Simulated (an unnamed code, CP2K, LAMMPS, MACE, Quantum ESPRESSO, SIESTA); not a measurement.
**Amorphous 86SiO2-14B2O3 (mol %) (92 atoms): relaxed, then solved by several programs**

What does relaxation change in amorphous 86SiO2-14B2O3 (mol %) (92 atoms), and how far do other programs agree with plane waves on the relaxed cell?

All numbers are calculated, not measured.

**1. The structure**

The cell holds 92 atoms (24 Si, 8 B and 60 O), with edges of 11.03, 11.03 and 11.03 Å. Recipe: 92 atoms (24 Si, 8 B, 60 O) placed at random at 2.13 g/cm³, melted at 4000 K for 10 ps at fixed volume with the Buckingham and Coulomb pair potential of Guillot and Sator (Geochim. Cosmochim. Acta 71, 1249 (2007)) with the boron terms of Wang et al. (J. Non-Cryst. Solids 498, 294 (2018)). Quenched from 4000 K to 300 K at 100 K/ps and fixed volume, held 5 ps, then minimised at fixed cell. Then the atoms were relaxed with MACE MPA-0 medium in the fixed cell. Then the atoms were relaxed with CP2K double zeta, PBE.

**2. The relaxation**

CP2K double zeta (DZVP-MOLOPT-SR, GTH-PBE potentials, 480 Ry; k-points Γ) took 14 geometry steps and reached its thresholds. It started from the geometry that MACE MPA-0 medium had relaxed.

|  | before | after |
| --- | --- | --- |
| energy (meV/atom) | 0 | -2.2 |
| Si-O bonds under 2.16 Å | 96 at 1.647 Å | 96 at 1.650 Å |
| B-O bonds under 1.83 Å | 25 at 1.405 Å | 25 at 1.409 Å |

Atoms moved by 0.02 Å r.m.s. and 0.05 Å at most, with the common shift taken off.

**3. Structure of the relaxed cell**

Density 2.13 g/cm³, 14.58 Å³ an atom.

Pair distribution functions g(r), in bins of 0.2 Å:

| r (Å) | total | O-O | O-Si | O-B | Si-Si | Si-B | B-B |
| --- | --- | --- | --- | --- | --- | --- | --- |
| 1.30 | 1.14 | 0.00 | 0.00 | 10.05 | 0.00 | 0.00 | 0.00 |
| 1.50 | 0.52 | 0.00 | 0.30 | 3.65 | 0.00 | 0.00 | 0.00 |
| 1.70 | 4.33 | 0.00 | 12.60 | 0.42 | 0.00 | 0.00 | 0.00 |
| 1.90 | 0.07 | 0.00 | 0.21 | 0.00 | 0.00 | 0.00 | 0.00 |
| 2.10 | 0.00 | 0.00 | 0.00 | 0.00 | 0.00 | 0.00 | 0.00 |
| 2.30 | 0.29 | 0.64 | 0.00 | 0.21 | 0.00 | 0.00 | 0.00 |
| 2.50 | 0.66 | 1.46 | 0.00 | 0.00 | 0.00 | 0.89 | 0.00 |
| 2.70 | 2.16 | 4.76 | 0.00 | 0.16 | 0.00 | 2.60 | 0.00 |
| 2.90 | 0.63 | 0.71 | 0.13 | 0.25 | 0.66 | 4.64 | 0.00 |
| 3.10 | 0.75 | 0.64 | 0.32 | 0.45 | 3.81 | 1.16 | 0.00 |
| 3.30 | 0.70 | 0.52 | 0.67 | 0.91 | 2.25 | 0.00 | 0.00 |
| 3.50 | 0.80 | 0.50 | 0.87 | 2.34 | 0.00 | 0.47 | 0.00 |
| 3.70 | 0.84 | 0.52 | 1.30 | 1.29 | 0.13 | 0.39 | 0.00 |
| 3.90 | 1.04 | 0.53 | 1.72 | 1.51 | 0.12 | 0.72 | 2.11 |
| 4.10 | 1.27 | 0.81 | 1.88 | 1.59 | 0.66 | 0.82 | 1.94 |
| 4.30 | 1.14 | 0.85 | 1.50 | 1.21 | 0.79 | 1.35 | 0.87 |
| 4.50 | 0.98 | 1.07 | 0.83 | 0.83 | 1.29 | 1.49 | 0.00 |
| 4.70 | 1.05 | 1.45 | 0.69 | 0.35 | 1.26 | 1.25 | 2.27 |
| 4.90 | 0.98 | 1.50 | 0.46 | 0.69 | 0.85 | 1.03 | 0.71 |
| 5.10 | 1.07 | 1.44 | 0.67 | 0.77 | 1.36 | 0.85 | 1.90 |
| 5.30 | 1.04 | 1.12 | 0.86 | 0.99 | 1.26 | 1.48 | 0.00 |

Bonds by pair of elements; cutoffs follow the first minimum of g(r), held within bounds set by covalent radii, and pairs that aren't listed don't count as bonded:

| pair A-B | cutoff (Å) | bonds | mean length (Å) | spread (Å) | shortest (Å) | B about A | A about B |
| --- | --- | --- | --- | --- | --- | --- | --- |
| O-Si | 2.16 | 96 | 1.65 | 0.042 | 1.59 | 1.6 | 4 |
| O-B | 1.83 | 25 | 1.41 | 0.06 | 1.34 | 0.417 | 3.12 |

How many atoms have how many bonded neighbours:

| element | mean | 2 | 3 | 4 |
| --- | --- | --- | --- | --- |
| B | 3.12 | 0 | 7 | 1 |
| O | 2.02 | 59 | 1 | 0 |
| Si | 4 | 0 | 0 | 24 |

Bond angles (no mean is given where the spread exceeds 20°):

| angle | count | mean (°) | spread (°) |
| --- | --- | --- | --- |
| O-Si-O | 144 | 109 | 5.2 |
| Si-O-Si | 36 | 149 | 15.1 |
| O-B-O | 27 | 118 | 5.4 |
| B-O-Si | 26 | 138 | 14.5 |

Oxygen atoms by the number of network formers (Si, P, Ge, B, Al, As, Ga) bound to them:

| network formers bound to O | O atoms | per cent |
| --- | --- | --- |
| 0 | 0 | 0 |
| 1 | 0 | 0 |
| 2 | 59 | 98.3 |
| 3 | 1 | 1.7 |

Network units: each former by its oxygen neighbours and how many of them bridge to another former:

| former | O neighbours | bridging O | atoms |
| --- | --- | --- | --- |
| Si | 4 | 4 | 24 |
| B | 3 | 3 | 7 |
| B | 4 | 4 | 1 |

Bond length by coordination (bonds to H left out):

| element | coordination | atoms | mean bond length (Å) |
| --- | --- | --- | --- |
| B | 3 | 7 | 1.39 |
| B | 4 | 1 | 1.50 |
| O | 2 | 59 | 1.60 |
| O | 3 | 1 | 1.78 |

Rings of the network by King's shortest-path rule, up to 12 atoms, one path for each pair of neighbours; H, halogens, alkali and alkaline-earth atoms are left out, and the last column divides by all other atoms, bonded or not:

| ring size (atoms) | rings | per network atom |
| --- | --- | --- |
| 6 | 1 | 0.011 |
| 8 | 3 | 0.033 |
| 10 | 6 | 0.065 |
| 12 | 13 | 0.141 |

With the cutoffs above, 88 % of B atoms have 3, 98 % of O atoms have 2 and all Si atoms have 4 bonded neighbours. The O-Si-O angle averages 109° with a spread of 5°. 98 % of the oxygens bridge two formers (Si and B) and 0 % are non-bridging; 2 % join three. The commonest Si unit has 4 oxygens, 4 of them shared with other formers (24 of 24 atoms). Rings of 12 atoms are the most common (57 % of those counted); sizes run from 6 to 12, where the search stops.

**4. The plane-wave reference**

Quantum ESPRESSO 7.5: Kohn-Sham DFT, PBE, SSSP efficiency 1.3.0 pseudopotentials, plane waves. Its input for the relaxed cell:

```
&control
  calculation = 'scf'
  pseudo_dir = './pseudo'
  outdir = './tmp'
  disk_io = 'none'
  tprnfor = .true.
  tstress = .true.
/
&system
  ibrav = 0
  nat = 92
  ntyp = 3
  ecutwfc = 60
  ecutrho = 480
  nosym = .true.
  occupations = 'smearing'
  smearing = 'fd'
  degauss = 0.003675
/
&electrons
  conv_thr = 4.6e-07
  electron_maxstep = 100
  mixing_beta = 0.4
  mixing_mode = 'plain'
  diagonalization = 'david'
/
ATOMIC_SPECIES
Si 28.085 Si.upf
B 10.810 B.upf
O 15.999 O.upf
CELL_PARAMETERS angstrom
11.02770 0.00000 0.00000
0.00000 11.02770 0.00000
0.00000 0.00000 11.02770
ATOMIC_POSITIONS crystal
Si 0.68122 0.84845 0.06848
Si 0.91057 0.50949 0.31505
Si 0.33235 0.67086 0.24818
[... 87 atom lines left out ...]
O 0.75937 0.42512 0.59941
O 0.59805 0.87128 0.68515
K_POINTS gamma
```

Run time: 77 s. Hardware: 4 MPI ranks of AMD EPYC 9R45, shared host; peak memory 4.4 GiB.

**5. All levels at this geometry**

CPU times are from a shared host and are rough.

| level | basis or training data | k-points | own r.m.s. force (meV/Å) | difference from the reference (meV/Å) | pressure (GPa) | Kohn-Sham gap (eV) | CPU time | memory (GiB) |
| --- | --- | --- | --- | --- | --- | --- | --- | --- |
| QE, PBE | plane waves, SSSP efficiency, 60/480 Ry | Γ | 112 | - | -4.37 | 4.04 | 5.2 min | 4.4 |
| CP2K triple zeta, PBE | TZV2P-UZH, GTH-PBE potentials, 600 Ry | Γ | 122 | 126 | -5.11 | 4.01 | - | - |
| SIESTA DZP, PBE | DZP orbitals, shift 0.01 Ry, mesh 400 Ry | Γ | 156 | 151 | -2.10 | 4.21 | - | - |
| MACE MPA-0 medium | trained on PBE(+U) plane-wave data | - | 111 | 59 | -4.08 | - | - | - |

The gap is the spacing of the highest filled and lowest empty Kohn-Sham level on the mesh; a dash marks partly filled levels, a spacing under 0.15 eV or a method without such levels.

**6. Outcome**

Relaxation in the fixed cell lowers the energy by 2 meV/atom at its own level and moves atoms by up to 0.05 Å. The reference finds an r.m.s. force of 112 meV/Å there and a pressure of -4.37 GPa, at a geometry that CP2K double zeta made. Forces differ from the reference's by 59 meV/Å (MACE MPA-0 medium), 126 meV/Å (CP2K triple zeta, PBE) and 151 meV/Å (SIESTA DZP, PBE).

CP2K double zeta is at its own minimum here, so the reference's force is itself a measure of how the two differ. Pressures lie +0.3 GPa (MACE MPA-0 medium), -0.7 GPa (CP2K triple zeta, PBE) and +2.3 GPa (SIESTA DZP, PBE) from the reference's. The highest filled and lowest empty levels lie 4.04 eV apart in the reference, against 4.01 eV in CP2K triple zeta, PBE and 4.21 eV in SIESTA DZP, PBE. With the cutoffs above, 88 % of B atoms have 3, 98 % of O atoms have 2 and all Si atoms have 4 bonded neighbours. 98 % of the oxygens bridge two formers (Si and B) and 0 % are non-bridging; 2 % join three.

**Limits.** The density was set by the recipe and held. One sample of a disordered cell; defect or tail levels can set the gap. Gaps are read on the mesh, which holds the band edges only if they fold onto it, and semilocal functionals tend to put them under measured ones. The quench rate of 100 K/ps is many orders above laboratory rates, so the cell is likely richer in defects and strain than a real sample. The reference samples only Γ, in a cell whose shortest periodic width is 11 Å. The plane-wave runs aren't exact: their cutoffs and mesh weren't converged further here. SIESTA's automatically made basis is far from complete, and its potentials were converted by us (checked for H, C, O, Si, Ge and Ca alone). Where levels are smeared, the DFT runs use Fermi–Dirac occupations at 580 K (0.05 eV), and energies are free energies.

[Logs are printed without paths, hosts, clocks, repeated set-up lines and the standing remarks that a program may print on its own settings, such as how far it seeks lower states.]

[Hosts, paths, dates, database ids (printed as entryN), source tags and the programs' standing remarks are cut or masked in the printed files.]
